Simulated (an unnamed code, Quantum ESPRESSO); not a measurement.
# MoS2 (001), 3R: a film clamped to its substrate

A thin film takes the in-plane lattice of its substrate and is free along the normal. How do the free axis and the stress follow the misfit? The strained cell has c along the film normal; unstrained it is a = 3.1531 Å, b = 3.1531 Å, c = 17.9909 Å, α = 90.00°, β = 90.00°, γ = 120.00°, with 9 atoms.

Calculated with the unnamed code, PBE-D3(BJ), PAW files of the set soft_1, cutoff 600 eV, Fermi–Dirac smearing 0.02 eV, k-mesh 10×10×2, no spin polarisation, no spin-orbit coupling.

Relaxed positions at 0 %:

```
atom       x       y       z
  Mo  0.0000  0.0000  0.0000
  Mo  0.6667  0.3333  0.3333
  Mo  0.3333  0.6667  0.6666
   S  0.0000  0.0000  0.2465
   S  0.0000  0.0000  0.4203
   S  0.6667  0.3333  0.5798
   S  0.6667  0.3333  0.7536
   S  0.3333  0.6667  0.9131
   S  0.3333  0.6667  0.0869
```

| ε∥ (%) | a (Å) | c (Å) | ε⊥ (%) | σ (GPa, tension positive) |
| --- | --- | --- | --- | --- |
| −3 | 3.0585 | 18.2889 | 1.656 | −9.39 |
| −2 | 3.0901 | 18.1878 | 1.094 | −6.04 |
| −1 | 3.1216 | 18.0883 | 0.541 | −2.92 |
| 0 | 3.1531 | 17.9909 | 0.000 | 0.00 |
| 1 | 3.1847 | 17.8955 | −0.531 | 2.73 |
| 3 | 3.2477 | 17.7100 | −1.562 | 7.66 |

**Question.** A film of this kind shows the reflection with d = c/12 at 2θ = 62.564° (Cu Kα1, λ = 1.5406 Å). What are its in-plane strain and stress?

Least squares with y = y0 + y1 ε + y2 ε² (ε in %) gives ε⊥ = 0.000 + (−0.5363) ε + (0.0052) ε² and σ = 0.00 + (2.838) ε + (−0.096) ε² GPa. The linear terms put the ratio of free to applied strain at −0.536 and the biaxial modulus at 284 GPa.

Bragg's law gives c = 12λ/(2 sin θ) = 17.8018 Å, so ε⊥ = −1.051 %. Solving the quadratic for the root near zero gives ε∥ = 2.00 % and σ = 5.29 GPa. The run was made at +2 % and its stress is 5.28 GPa.

With c as the unique axis, zero normal stress gives ε⊥/ε∥ = −2C13/C33 for relaxed atoms, so 2C13/C33 is about 0.54.

The negative ε² term means that the crystal stiffens in compression and softens in tension.

The same fit over all rows at other levels or in other programs gives the strain ratio = −0.547 with PBE-D3(BJ) (Quantum ESPRESSO, GBRV) and −0.546 with PBE-D3(BJ) (Quantum ESPRESSO, PseudoDojo).

Wall times in the study that this comes from, which may hold more runs than are used here (PBE-D3(BJ), MoS2), on shared hosts:

| program | run | atoms | k-mesh | cutoff | hardware | runs | wall time |
| --- | --- | --- | --- | --- | --- | --- | --- |
| unnamed code | cell relaxation | 3 | 10×10×10 | 600 eV | 4 threads of Arm Neoverse V2 | 1 | 28 s |
| unnamed code | cell relaxation and bands | 9 | 10×10×2 | 600 eV | 4 threads of Arm Neoverse V2 | 7 | 32 to 51 s each |

[Logs are printed without paths, hosts, clocks, repeated set-up lines and the standing remarks that a program may print on its own settings, such as how far it seeks lower states.]

[This study's Quantum ESPRESSO runs used version 7.5.]
